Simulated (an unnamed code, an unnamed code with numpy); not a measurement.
# ZrO2: deformation potentials from strained cells, part 2 of 2

What does a small strain do to the gap and valleys of ZrO2? The cell was relaxed beforehand at this level; its volume lies 1.2 % under that of the starting entry.

unnamed code; DFT PBEsol, scalar-relativistic, plane waves, PAW; PAW set soft_1.

So far. Step 5 (Strained cell: uniform, -0.5 %): The pressure is 3.32 GPa.

## (9) Strained cell: along z, -0.5 %

The opposite sign, so that central differences cancel the even orders.

The cell differs from the one that the last finished run ended in (c 3.256 → 3.224 Å).

The input, input.yaml:

```yaml
crystal:
  lattice:
    - [4.8514280987, 0.0, 0.0]
    - [0.0, 4.8514280987, 0.0]
    - [0.0, 0.0, 3.2240946707]
  atoms:
    - { symbol: Zr, position: [0.0, 0.0, 0.0] }
    - { symbol: Zr, position: [0.5, 0.5, 0.5] }
    - { symbol: O, position: [0.6942847181, 0.3057152819, 0.0] }
    - { symbol: O, position: [0.1942847181, 0.1942847181, 0.5] }
    - { symbol: O, position: [0.8057152819, 0.8057152819, 0.5] }
    - { symbol: O, position: [0.3057152819, 0.6942847181, 0.0] }
kpoints:
  mp_grid: { grid: [4, 4, 6] }
hamiltonian:
  xc: pbesol
  pseudopotentials: { kind: paw, paw: { folder: soft_1 }, xc_functional: pbe }
scf:
  occupations: { method: gaussian, width: 0.01 }
  n_extra_bands: 9
output:
  forces: true
  stress: true
  eigenvalues: true
  eigenstates:
    kpoints:
      - [0.0, 0.5, 0.5]
      - [0.5, 0.0, 0.5]
      - [0.0, 0.0, 0.0]
      - [0.5, 0.5, 0.0]
      - [0.0, 0.0, 0.0]
  write_potential: true
  volumetric_format: npy
basis:
  ecutwfc: 600.0
relax:
  adjacent_minimum: "off"
  f_tol: 0.002
  max_steps: 30
```

Command:

```bash
> dft run input.yaml --threads 4 --pin off --max-ram 16384MiB --backend cpu --events-out ev --progress --plain --runs-dir out
```

Numbers of over 12 decimals in the logs are rounded to 6 here.

The log of the run:

```text
[...]
Crystal: 6 atoms, lattice volume = 75.883 Å³
Basis set: ecut = 600 eV, 2537 PW (Γ), exchange–correlation on 80×80×54 points (8 copies of the dense FFT grid, shifted against one another)
Bands: 33, of which v1, the nominal top of the filled ones, is band 24 counted from 1 (23 counted from 0)
Symmetry: 16 space group operations
[...]
--- Relaxed structure (3 steps of the walk, 3 accepted, 0 SCFs on fresh bases) ---
  F+E_penalty+E_count = -10511.16331088 eV   max|allowed force component| = 3.019e-5 eV/Å
  atoms:
    - { symbol: Zr, position: [0, 0, 0.0] }
    - { symbol: Zr, position: [0.5, 0.5, 0.5] }
    - { symbol: O, position: [0.694569, 0.305431, 0.0] }
    - { symbol: O, position: [0.194569, 0.194569, 0.5] }
    - { symbol: O, position: [0.805431, 0.805431, 0.5] }
    - { symbol: O, position: [0.305431, 0.694569, 0.0] }
[key lines of the parts left out:]
SCF converged after 5 iterations
Free energy (F): -10511.163311 eV
Fermi energy:    10.864909 eV
P = ⅓ Tr σ = 1.2759 GPa (12.759 kbar)
```

Run time: 5.2 s. Hardware: 4 threads of Arm Neoverse V1, shared host; peak memory 0.52 GiB; 19 s of CPU time.

From the run's Fermi level; bands 1 to 24 are filled. Levels at the listed points:

```
 k1   k2   k3  band 22 (eV)  band 23 (eV)  band 24 (eV)  band 25 (eV)  band 26 (eV)  band 27 (eV)
  0  0.5  0.5        -3.389        -2.732        -2.732         1.804         1.804         3.744
0.5    0  0.5        -3.389        -2.732        -2.732         1.804         1.804         3.744
  0    0    0        -2.345        -2.345        -1.804         1.825         1.972         2.665
0.5  0.5    0        -2.842        -2.602        -2.602         1.871         1.871         3.016
  0    0    0        -2.345        -2.345        -1.804         1.825         1.972         2.665
```

## (10) Deformation potentials

Levels of different cells share no zero. Differences between bands need none; single edges are taken against the potential at the nuclei and a deep semicore band.

This step: DFT PBEsol, scalar-relativistic, plane waves, PAW; PAW set soft_1 (unnamed code with numpy post-processing).

Numbers from this step:

```
modulus for uniform scaling (Voigt)     : 214.4 GPa
conduction volume potential             : 2.36 eV, from the deepest semicore band
valence volume potential                : 5.573 eV, from the deepest semicore band
longitudinal constants                  : 253.3, 253.3, 459.7 GPa, along x, y and z of the run's Cartesian frame, ions relaxed
effective acoustic potentials           : 3.5, 6.15 eV, electrons and holes, as the scattering model takes them: the volume part, with a shear part where a uniaxial potential or b and d were obtained; below cubic symmetry the r.m.s. over the strain directions that were run, each counted once
bulk modulus                            : 205.6 GPa
volume deformation potential of the gap : -3.214 eV, dE_gap/dlnV
pressure coefficient of the gap         : 15.7 meV/GPa
```

Central differences at +-0.005; hydro per unit volume strain; mean over a degenerate set; potential at the nuclei: smooth potential under a Gaussian of 0.2 Å, mean over atoms; neither reference gives absolute potentials. Deformation, by row:

```
strain        band  point  kx (Å⁻¹)  ky (Å⁻¹)  kz (Å⁻¹)  dE/d(strain), from the electrostatic potential at the nuclei (eV)  the same from the deepest semicore band (eV)  lowest branch less the mean (eV)  highest branch less the mean (eV)
 hydro  conduction      R         0    -0.648     -0.97                                                             -0.295                                          2.36                                 0                                  0
 hydro  conduction      Γ         0         0         0                                                              0.048                                         2.703                                 -                                  -
 hydro  conduction      M    -0.648    -0.648         0                                                             -0.228                                         2.427                                 0                                  0
 hydro     valence      Γ         0         0         0                                                              2.919                                         5.573                                 -                                  -
    xx  conduction      R         0    -0.648     -0.97                                                              1.407                                         3.612                                 0                                  0
    xx  conduction      R    -0.648         0     -0.97                                                             -2.944                                        -0.739                                 0                                  0
    xx  conduction      Γ         0         0         0                                                              0.099                                         2.304                                 -                                  -
    xx  conduction      M    -0.648    -0.648         0                                                             -1.919                                         0.286                                 0                                  0
    xx     valence      Γ         0         0         0                                                              2.502                                         4.708                                 -                                  -
    zz  conduction      R         0    -0.648     -0.97                                                               0.65                                         4.212                                 0                                  0
    zz  conduction      Γ         0         0         0                                                             -0.064                                         3.498                                 -                                  -
    zz  conduction      M    -0.648    -0.648         0                                                              3.138                                           6.7                                 0                                  0
    zz     valence      Γ         0         0         0                                                              3.758                                          7.32                                 -                                  -
```

One per cent more volume, by uniform scaling, moves the gap of 3.59 eV by -32 meV.

## (11) What came out

* modulus for uniform scaling (Voigt): 214.4 GPa
* conduction volume potential: 2.36 eV, from the deepest semicore band
* valence volume potential: 5.573 eV, from the deepest semicore band
* longitudinal constants: 253.3, 253.3, 459.7 GPa, along x, y and z of the run's Cartesian frame, ions relaxed
* effective acoustic potentials: 3.5, 6.15 eV, electrons and holes, as the scattering model takes them: the volume part, with a shear part where a uniaxial potential or b and d were obtained; below cubic symmetry the r.m.s. over the strain directions that were run, each counted once
* bulk modulus: 205.6 GPa
* volume deformation potential of the gap: -3.214 eV, dE_gap/dlnV
* pressure coefficient of the gap: 15.7 meV/GPa

**Reading.** The gap changes by -3.21 eV per unit of uniform volume strain, and by 16 meV per GPa of hydrostatic pressure. Uniform shrinking of the cell opens the gap. Differences between bands need no reference. Shifts of a single edge depend on the reference, and neither one used here is absolute. Spin–orbit coupling is left out, which can shift and split bands of the heavier elements. The PAW files were made for PBE, whichever functional acts on the valence electrons.

[Launcher and loader lines and one remark on files are left out of these logs.]

[Logs are printed without paths, hosts, clocks, repeated set-up lines and the standing remarks that a program may print on its own settings, such as how far it seeks lower states.]

[Hosts, paths, dates, database ids (printed as entryN), source tags and the programs' standing remarks are cut or masked in the printed files.]
